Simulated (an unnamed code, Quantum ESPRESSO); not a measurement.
## GaN (Fm-3m): what a setting does to the phonons

Which settings are enough for the phonons of GaN (Fm-3m)?

Main program and level: Quantum ESPRESSO 7.5; DFT LDA, scalar-relativistic, plane waves, GBRV ultrasoft pseudopotentials.

### 1. The structure

It takes space group Fm-3m (No. 225, cubic). The conventional cell has a = 4.270 Å, b = 4.270 Å, c = 4.270 Å, α = 90.00°, β = 90.00°, γ = 90.00°. Nearest to Ga lie 6 N at 2.14 Å. Nearest to N lie 6 Ga at 2.14 Å. Farther neighbours and most contacts between anions are not listed.

As a file:

```cif
data_structure
_symmetry_space_group_name_H-M 'P 1'
_symmetry_Int_Tables_number 1
_cell_length_a 3.0197
_cell_length_b 3.0197
_cell_length_c 3.0197
_cell_angle_alpha 60.000
_cell_angle_beta 60.000
_cell_angle_gamma 60.000
_cell_volume 19.47
loop_
_atom_site_label
_atom_site_type_symbol
_atom_site_fract_x
_atom_site_fract_y
_atom_site_fract_z
_atom_site_occupancy
Ga1 Ga 0.00000 0.00000 0.00000 1
N2 N 0.50000 0.50000 0.50000 1
```

### 2. A first look

Before anything dear is run, a loose run with smearing shows whether this is a metal and how far the cell is from rest.

probe.in

```
 &control
    calculation='scf',
    prefix='x',
    outdir='./tmp',
    pseudo_dir='./pseudo',
    tprnfor=.true.,
    tstress=.true.,
    verbosity='high',
 /
 &system
    ibrav=0,
    nat=2,
    ntyp=2,
    ecutwfc=45.0,
    ecutrho=270.0,
    occupations='smearing',
    smearing='gaussian',
    degauss=0.01,
 /
 &electrons
    conv_thr=1.0d-07,
    mixing_beta=0.7,
    electron_maxstep=100,
 /
ATOMIC_SPECIES
 Ga     69.7230  Ga.upf
 N      14.0070  N.upf
CELL_PARAMETERS angstrom
    -2.135235000    0.000000000    2.135235000
     0.000000000    2.135235000    2.135235000
    -2.135235000    2.135235000    0.000000000
ATOMIC_POSITIONS crystal
 Ga     0.000000000   0.000000000   0.000000000
 N      0.500000000   0.500000000   0.500000000
K_POINTS automatic
 8 8 8 0 0 0
```

Run with:

```bash
> OMP_NUM_THREADS=1 mpirun -n 4 pw.x -nk 4 -in probe.in > probe.out
```

What it wrote:

```text
[banners, grids, parts of the stress and lines that vanish by symmetry left out]
Program PWSCF v.7.5
     Message from routine setup:
     using ibrav=0 with symmetry is DISCOURAGED, use correct ibrav instead
[...]
kinetic-energy cutoff     =      45.0000  Ry
     charge density cutoff     =     270.0000  Ry
     scf convergence threshold =      1.0E-07
[...]
Exchange-correlation= SLA  PZ   NOGX NOGC
                           (   1   1   0   0   0   0   0)
[...]
48 Sym. Ops., with inversion, found
[...]
(     0          1          0      )
                  (     0          0          1      )
[...]
(  0.0000000  1.0000000  0.0000000 )
                  ( -0.0000000 -0.0000000  1.0000000 )
[...]
(     1          0         -1      )
                  (     0          0         -1      )
[...]
( -0.0000000 -1.0000000 -0.0000000 )
[...]
(     0          1         -1      )
                  (     0          1          0      )
[...]
( -1.0000000  0.0000000  0.0000000 )
                  (  0.0000000  1.0000000 -0.0000000 )
[...]
number of k points=    29  Gaussian smearing, width (Ry)=  0.0100
[...]
End of self-consistent calculation
[...]
the Fermi energy is    13.8353 ev
!    total energy              =    -435.14803746 Ry
[...]
convergence has been achieved in   8 iterations
[...]
atom    1 type  1   force =    -0.00000000    0.00000000    0.00000000
     atom    2 type  2   force =     0.00000000    0.00000000    0.00000000
[...]
Total force =     0.000000     Total SCF correction =     0.000000
[...]
total   stress  (Ry/bohr**3)                   (kbar)     P=     -139.37
[...]
XML data file, charge density, pseudopotentials, collected wavefunctions

   JOB DONE.
```

Wall time 2.2 s (4 MPI ranks of Arm Neoverse V1, shared host); 8.4 s of CPU time.

Read from the output:

| Quantity | Value |
| --- | --- |
| volume per atom | 9.735 Å³ |
| pressure | -13.94 GPa |
| gap on the k-mesh | 0.2136 eV |

A gap of 0.21 eV on this mesh is too small to trust, so smearing is kept; the start stands at -14 GPa.

### 3. Relaxing the cell and atoms

The harmonic expansion starts where the forces on the atoms vanish, and stress shifts the frequencies, so cell and atoms are relaxed with tight thresholds.

relax.in

```
 &control
    calculation='vc-relax',
    prefix='x',
    outdir='./tmp',
    pseudo_dir='./pseudo',
    tprnfor=.true.,
    tstress=.true.,
    forc_conv_thr=2.0d-05,
    etot_conv_thr=1.0d-07,
    nstep=40,
 /
 &system
    ibrav=0,
    nat=2,
    ntyp=2,
    ecutwfc=45.0,
    ecutrho=270.0,
    occupations='smearing',
    smearing='gaussian',
    degauss=0.002,
 /
 &electrons
    conv_thr=1.0d-11,
    mixing_beta=0.7,
    electron_maxstep=100,
 /
 &ions
 /
 &cell
    press_conv_thr=0.1,
 /
ATOMIC_SPECIES
 Ga     69.7230  Ga.upf
 N      14.0070  N.upf
CELL_PARAMETERS angstrom
    -2.135235000    0.000000000    2.135235000
     0.000000000    2.135235000    2.135235000
    -2.135235000    2.135235000    0.000000000
ATOMIC_POSITIONS crystal
 Ga     0.000000000   0.000000000   0.000000000
 N      0.500000000   0.500000000   0.500000000
K_POINTS automatic
 12 12 12 0 0 0
```

Run with:

```bash
> OMP_NUM_THREADS=1 mpirun -n 4 pw.x -nk 4 -in relax.in > relax.out
```

What it wrote:

```text
[banners, grids, parts of the stress and lines that vanish by symmetry left out]
[banner, memory and clock lines left out]
Program PWSCF v.7.5

[...]
kinetic-energy cutoff     =      45.0000  Ry
     charge density cutoff     =     270.0000  Ry
     scf convergence threshold =      1.0E-11
[...]
energy convergence thresh.=      1.0E-07
     force convergence thresh. =      2.0E-05
     press convergence thresh. =      1.0E-01
     Exchange-correlation= SLA  PZ   NOGX NOGC
                           (   1   1   0   0   0   0   0)
[...]
48 Sym. Ops., with inversion, found
[...]
number of k points=    72  Gaussian smearing, width (Ry)=  0.0020
[...]
End of self-consistent calculation
[...]
the Fermi energy is    13.7883 ev
!    total energy              =    -435.14815173 Ry
[...]
convergence has been achieved in  11 iterations
[...]
atom    1 type  1   force =     0.00000000   -0.00000000    0.00000000
     atom    2 type  2   force =    -0.00000000    0.00000000   -0.00000000
     Total force =     0.000000     Total SCF correction =     0.000000
[...]
total   stress  (Ry/bohr**3)                   (kbar)     P=     -136.41
[...]
number of bfgs steps    =   0
[...]
CELL_PARAMETERS (angstrom)
[...]
ATOMIC_POSITIONS (crystal)
Ga               0.0000000000        0.0000000000       -0.0000000000
N                0.5000000000        0.5000000000        0.5000000000
[...]
New effective cutoffs (rho, wfc):  281.44   47.13
[...]
End of self-consistent calculation
[...]
the Fermi energy is    15.3074 ev
!    total energy              =    -435.15191372 Ry
[...]
convergence has been achieved in   7 iterations
[...]
atom    1 type  1   force =    -0.00000000   -0.00000000   -0.00000000
     atom    2 type  2   force =     0.00000000    0.00000000    0.00000000
     Total force =     0.000000     Total SCF correction =     0.000000
[...]
total   stress  (Ry/bohr**3)                   (kbar)     P=       22.55
[...]
number of bfgs steps    =   1
[...]
CELL_PARAMETERS (angstrom)
[...]
ATOMIC_POSITIONS (crystal)
Ga               0.0000000000       -0.0000000000       -0.0000000000
N                0.5000000000        0.5000000000        0.5000000000
[...]
New effective cutoffs (rho, wfc):  279.63   46.83
[...]
End of self-consistent calculation
[...]
the Fermi energy is    15.0378 ev
!    total energy              =    -435.15199823 Ry
[...]
convergence has been achieved in   7 iterations
[...]
atom    1 type  1   force =     0.00000000    0.00000000    0.00000000
     atom    2 type  2   force =     0.00000000    0.00000000    0.00000000
     Total force =     0.000000     Total SCF correction =     0.000000
[...]
total   stress  (Ry/bohr**3)                   (kbar)     P=       -2.64
[...]
number of bfgs steps    =   2
[...]
CELL_PARAMETERS (angstrom)
[...]
ATOMIC_POSITIONS (crystal)
[...]
New effective cutoffs (rho, wfc):  279.82   46.86
[...]
End of self-consistent calculation
[...]
the Fermi energy is    15.0631 ev
!    total energy              =    -435.15199938 Ry
[...]
convergence has been achieved in   6 iterations
[...]
atom    1 type  1   force =    -0.00000000   -0.00000000    0.00000000
     atom    2 type  2   force =     0.00000000   -0.00000000    0.00000000
     Total force =     0.000000     Total SCF correction =     0.000000
[...]
total   stress  (Ry/bohr**3)                   (kbar)     P=       -0.05
[...]
number of bfgs steps    =   3
[...]
small trust_radius: resetting bfgs history
[...]
CELL_PARAMETERS (angstrom)
[...]
ATOMIC_POSITIONS (crystal)
[...]
New effective cutoffs (rho, wfc):  279.82   46.86
[...]
End of self-consistent calculation
[...]
the Fermi energy is    15.0636 ev
!    total energy              =    -435.15199938 Ry
[...]
convergence has been achieved in   4 iterations
[...]
atom    1 type  1   force =     0.00000000   -0.00000000    0.00000000
     atom    2 type  2   force =    -0.00000000   -0.00000000    0.00000000
     Total force =     0.000000     Total SCF correction =     0.000000
[...]
total   stress  (Ry/bohr**3)                   (kbar)     P=        0.03
[...]
bfgs converged in   5 scf cycles and   4 bfgs steps
[...]
End of BFGS Geometry Optimization
     Final enthalpy           =    -435.1519993810 Ry
     File ./tmp/x.bfgs deleted, as requested
[...]
CELL_PARAMETERS (angstrom)
[...]
ATOMIC_POSITIONS (crystal)
Ga               0.0000000000       -0.0000000000       -0.0000000000
N                0.5000000000        0.5000000000        0.5000000000
[...]
Final scf calculation at the relaxed structure.
[...]
kinetic-energy cutoff     =      45.0000  Ry
     charge density cutoff     =     270.0000  Ry
     scf convergence threshold =      1.0E-13
[...]
press convergence thresh. =      1.0E-01
     Exchange-correlation= SLA  PZ   NOGX NOGC
                           (   1   1   0   0   0   0   0)
[...]
48 Sym. Ops., with inversion, found
[...]
number of k points=    72  Gaussian smearing, width (Ry)=  0.0020
[...]
End of self-consistent calculation
[...]
the Fermi energy is    15.0641 ev
!    total energy              =    -435.15148475 Ry
[...]
convergence has been achieved in  12 iterations
[...]
atom    1 type  1   force =    -0.00000000    0.00000000   -0.00000000
     atom    2 type  2   force =     0.00000000   -0.00000000    0.00000000
     Total force =     0.000000     Total SCF correction =     0.000000
[...]
total   stress  (Ry/bohr**3)                   (kbar)     P=       -2.02
[...]
XML data file, charge density, pseudopotentials, collected wavefunctions
```

It took 16 s on 4 MPI ranks; 66 s of CPU time.

Step by step:

| step | energy less that of the first step (eV) | largest force (eV/Å) | pressure (GPa) | volume (Å³) |
| --- | --- | --- | --- | --- |
| 1 | 0.0000 | 0.0000 | -13.64 | 19.47 |
| 2 | -0.0512 | 0.0000 | 2.25 | 18.15 |
| 3 | -0.0523 | 0.0000 | -0.26 | 18.32 |
| 4 | -0.0523 | 0.0000 | -0.01 | 18.31 |
| 5 | -0.0523 | 0.0000 | 0.00 | 18.30 |
| 6 | -0.0453 | 0.0000 | -0.20 | 18.30 |

| conventional cell, symmetrised | before | after | change |
| --- | --- | --- | --- |
| a (Å) | 4.270 | 4.184 | -2.0 % |
| b (Å) | 4.270 | 4.184 | -2.0 % |
| c (Å) | 4.270 | 4.184 | -2.0 % |
| volume (Å³/atom) | 9.74 | 9.15 | -6.0 % |

The relaxed structure:

```xyz
2
Lattice="-2.0918 0.0000 2.0918 0.0000 2.0918 2.0918 -2.0918 2.0918 0.0000" Properties=species:S:1:pos:R:3 pbc="T T T"
Ga    0.0000    0.0000    0.0000
N    -2.0918    2.0918    2.0918
```

The last row of the table of steps is pw.x's closing run on a basis chosen anew for the final cell, so its energy can jump.

This step gave:

```yaml
volume_per_atom: 9.152 Å³
pressure: -0.2020 GPa
gap_on_the_k_mesh: 0.5731 eV
```

The volume changes by -6.0 % from the cell with which this run began.

### 4. Ground state

Perturbation theory inherits every error of the wavefunctions, so the threshold is set near the limit of the arithmetic. Smearing stays on, as the first look found no gap above 0.3 eV.

scf.in

```
 &control
    calculation='scf',
    prefix='x',
    outdir='./tmp',
    pseudo_dir='./pseudo',
    tprnfor=.true.,
    tstress=.true.,
 /
 &system
    ibrav=0,
    nat=2,
    ntyp=2,
    ecutwfc=45.0,
    ecutrho=270.0,
    occupations='smearing',
    smearing='gaussian',
    degauss=0.002,
 /
 &electrons
    conv_thr=1.0d-12,
    mixing_beta=0.7,
    electron_maxstep=100,
 /
ATOMIC_SPECIES
 Ga     69.7230  Ga.upf
 N      14.0070  N.upf
CELL_PARAMETERS angstrom
    -2.091751626    0.000000000    2.091751626
     0.000000000    2.091751626    2.091751626
    -2.091751626    2.091751626    0.000000000
ATOMIC_POSITIONS crystal
 Ga     0.000000000   0.000000000   0.000000000
 N      0.500000000   0.500000000   0.500000000
K_POINTS automatic
 12 12 12 0 0 0
```

Run with:

```bash
> OMP_NUM_THREADS=1 mpirun -n 4 pw.x -nk 4 -in scf.in > scf.out
```

What it wrote:

```text
[banners, grids, parts of the stress and lines that vanish by symmetry left out]
[banner, memory and clock lines left out]
Program PWSCF v.7.5

[...]
kinetic-energy cutoff     =      45.0000  Ry
     charge density cutoff     =     270.0000  Ry
     scf convergence threshold =      1.0E-12
[...]
Exchange-correlation= SLA  PZ   NOGX NOGC
                           (   1   1   0   0   0   0   0)
[...]
48 Sym. Ops., with inversion, found
[...]
number of k points=    72  Gaussian smearing, width (Ry)=  0.0020
[...]
End of self-consistent calculation
[...]
the Fermi energy is    15.0642 ev
!    total energy              =    -435.15148475 Ry
[...]
convergence has been achieved in  10 iterations
[...]
atom    1 type  1   force =    -0.00000000   -0.00000000    0.00000000
     atom    2 type  2   force =     0.00000000    0.00000000   -0.00000000
     Total force =     0.000000     Total SCF correction =     0.000000
[...]
total   stress  (Ry/bohr**3)                   (kbar)     P=       -1.98
[...]
XML data file, charge density, pseudopotentials, collected wavefunctions
```

Elapsed: 4.3 s, on 4 MPI ranks.

This step gave:

| Quantity | Value |
| --- | --- |
| pressure | -0.1980 GPa |

The cell stands at -0.20 GPa, close enough for phonons.

### 5. Zone-centre response

At q = 0 one unit cell holds all displacements; symmetry groups them into irreducible representations that are solved one by one. With smeared occupations no response to a homogeneous field can be asked.

ph.in

```
phonons
 &inputph
    prefix='x',
    outdir='./tmp',
    fildyn='g.dyn',
    tr2_ph=1.0d-18,
    alpha_mix(1)=0.4,
    nmix_ph=8,
 /
0.000000000 0.000000000 0.000000000
```

Run with:

```bash
> OMP_NUM_THREADS=1 mpirun -n 4 ph.x -nk 4 -in ph.in > ph.out
```

What it wrote:

```text
[banners, grids, parts of the stress and lines that vanish by symmetry left out]
[banner, memory and clock lines left out]
Program PHONON v.7.5

     ./tmp/x.save/

     IMPORTANT: XC functional enforced from input :
     Exchange-correlation= PZ
                           (   1   1   0   0   0   0   0)
     Any further DFT definition will be discarded
     Please, verify this is what you really want

     G-vector sticks info

     Reading collected, re-writing distributed wavefunctions in ./tmp/

     Number and degeneracy of irreps per q-point
       N         xq(1)         xq(2)         xq(3)   N irreps
       1   0.000000000   0.000000000   0.000000000       2
        3   3

     Calculation of q =    0.0000000   0.0000000   0.0000000

     phonons

     bravais-lattice index     =            0
     lattice parameter (alat)  =       5.5902  a.u.
     unit-cell volume          =     123.5256 (a.u.)^3
     number of atoms/cell      =            2
     number of atomic types    =            2
     kinetic-energy cut-off    =      45.0000  Ry
     charge density cut-off    =     270.0000  Ry
     convergence threshold     =      1.0E-18
     beta                      =       0.4000
     number of iterations used =            8
     Exchange-correlation= PZ
                           (   1   1   0   0   0   0   0)

     celldm(1)=    5.59016  celldm(2)=    0.00000  celldm(3)=    0.00000
     celldm(4)=    0.00000  celldm(5)=    0.00000  celldm(6)=    0.00000

     crystal axes: (cart. coord. in units of alat)
               a(1) = ( -0.7071  0.0000  0.7071 )
               a(2) = (  0.0000  0.7071  0.7071 )
               a(3) = ( -0.7071  0.7071  0.0000 )

     reciprocal axes: (cart. coord. in units 2 pi/alat)
               b(1) = ( -0.7071 -0.7071  0.7071 )
               b(2) = (  0.7071  0.7071  0.7071 )
               b(3) = ( -0.7071  0.7071 -0.7071 )

     Atoms inside the unit cell:

     Cartesian axes

     site n.  atom      mass           positions (alat units)
        1  Ga     69.7230   tau(    1) = (    0.00000    0.00000    0.00000  )
        2  N      14.0070   tau(    2) = (   -0.70711    0.70711    0.70711  )

     Computing dynamical matrix for
                    q = (   0.0000000   0.0000000   0.0000000 )

     49 Sym.Ops. (with q -> -q+G )

     G cutoff =  213.7234  (   9305 G-vectors)     FFT grid: ( 30, 30, 30)
     G cutoff =  142.4822  (   5029 G-vectors)  smooth grid: ( 24, 24, 24)

     number of k points=    72  Gaussian smearing, width (Ry)=  0.0020
                       cart. coord. in units 2pi/alat
        k(    1) = (   0.0000000   0.0000000   0.0000000), wk =   0.0011574
        k(    2) = (  -0.0589256   0.0589256  -0.0589256), wk =   0.0092593
        k(    3) = (  -0.1178511   0.1178511  -0.1178511), wk =   0.0092593
        [... further k-points left out ...]

     PseudoPot. # 1 for Ga read from file:
     ./pseudo/Ga.upf
     Pseudo is Ultrasoft + core correction, Zval = 19.0
     Using radial grid of  871 points,  6 beta functions with:
                l(1) =   0
                l(2) =   0
                l(3) =   1
                l(4) =   1
                l(5) =   2
                l(6) =   2
     Q(r) pseudized with  8 coefficients,  rinner =    1.250   1.250   1.250
                                                       1.250   1.250

     PseudoPot. # 2 for N  read from file:
     ./pseudo/N.upf
     Pseudo is Ultrasoft + core correction, Zval =  5.0
     Using radial grid of  729 points,  4 beta functions with:
                l(1) =   0
                l(2) =   0
                l(3) =   1
                l(4) =   1
     Q(r) pseudized with  8 coefficients,  rinner =    0.900   0.900   0.900

     Mode symmetry, O_h (m-3m)  point group:

     Atomic displacements:
     There are    2 irreducible representations

     Representation     1      3 modes -  To be done

     Representation     2      3 modes -  To be done

     Alpha used in Ewald sum =   2.6000

     Representation #   1 modes #   1   2   3

     Self-consistent Calculation
      thresh= 1.000E-02 alpha_mix =  0.400 |ddv_scf|^2 =  1.003E-06
      thresh= 1.001E-04 alpha_mix =  0.400 |ddv_scf|^2 =  1.335E-07
      thresh= 3.654E-05 alpha_mix =  0.400 |ddv_scf|^2 =  2.529E-10
      thresh= 1.590E-06 alpha_mix =  0.400 |ddv_scf|^2 =  4.520E-12
      thresh= 2.126E-07 alpha_mix =  0.400 |ddv_scf|^2 =  4.819E-13
      thresh= 6.942E-08 alpha_mix =  0.400 |ddv_scf|^2 =  5.358E-15
      thresh= 7.320E-09 alpha_mix =  0.400 |ddv_scf|^2 =  3.913E-17
      thresh= 6.255E-10 alpha_mix =  0.400 |ddv_scf|^2 =  7.768E-19

     End of self-consistent calculation

     Convergence has been achieved

     Representation #   2 modes #   4   5   6

     Self-consistent Calculation
      thresh= 1.000E-02 alpha_mix =  0.400 |ddv_scf|^2 =  3.508E-05
      thresh= 5.923E-04 alpha_mix =  0.400 |ddv_scf|^2 =  7.375E-06
      thresh= 2.716E-04 alpha_mix =  0.400 |ddv_scf|^2 =  5.990E-08
      thresh= 2.448E-05 alpha_mix =  0.400 |ddv_scf|^2 =  8.532E-10
      thresh= 2.921E-06 alpha_mix =  0.400 |ddv_scf|^2 =  4.334E-11
      thresh= 6.583E-07 alpha_mix =  0.400 |ddv_scf|^2 =  1.263E-12
      thresh= 1.124E-07 alpha_mix =  0.400 |ddv_scf|^2 =  1.232E-15
      thresh= 3.511E-09 alpha_mix =  0.400 |ddv_scf|^2 =  3.749E-16
      thresh= 1.936E-09 alpha_mix =  0.400 |ddv_scf|^2 =  5.413E-19

     End of self-consistent calculation

     Convergence has been achieved

     Number of q in the star =    1
     List of q in the star:
          1   0.000000000   0.000000000   0.000000000

     Diagonalizing the dynamical matrix

     q = (    0.000000000   0.000000000   0.000000000 )

 **************************************************************************
     freq (    1) =      -0.301970 [THz] =     -10.072636 [cm-1]
     freq (    2) =      -0.301970 [THz] =     -10.072636 [cm-1]
     freq (    3) =      -0.301970 [THz] =     -10.072636 [cm-1]
     freq (    4) =       7.835119 [THz] =     261.351440 [cm-1]
     freq (    5) =       7.835119 [THz] =     261.351440 [cm-1]
     freq (    6) =       7.835119 [THz] =     261.351440 [cm-1]
 **************************************************************************

     Mode symmetry, O_h (m-3m)  point group:

     freq (   1-   3) =        -10.1  [cm-1]   --> T_1u G_15  G_4- I
     freq (   4-   6) =        261.4  [cm-1]   --> T_1u G_15  G_4- I
```

Run time: 58 s. Hardware: 4 MPI ranks.

Read from the output:

| Item | Value |
| --- | --- |
| largest acoustic frequency at the zone centre before the sum rule | -10.07 cm⁻¹ |
| highest optical zone-centre mode (no LO-TO term) | 261.4 cm⁻¹ |
| lowest optical zone-centre mode | 261.4 cm⁻¹ |

The acoustic modes at Γ come out as far as 10.1 cm⁻¹ from zero, where they should vanish, a sizeable error of basis and grid.

[end of part 1 of 4]

[Host names and launcher messages were left out of these logs when they were recorded.]

[Logs are printed without paths, hosts, clocks, repeated set-up lines and the standing remarks that a program may print on its own settings, such as how far it seeks lower states.]

[Hosts, paths, dates, database ids (printed as entryN), source tags and the programs' standing remarks are cut or masked in the printed files.]
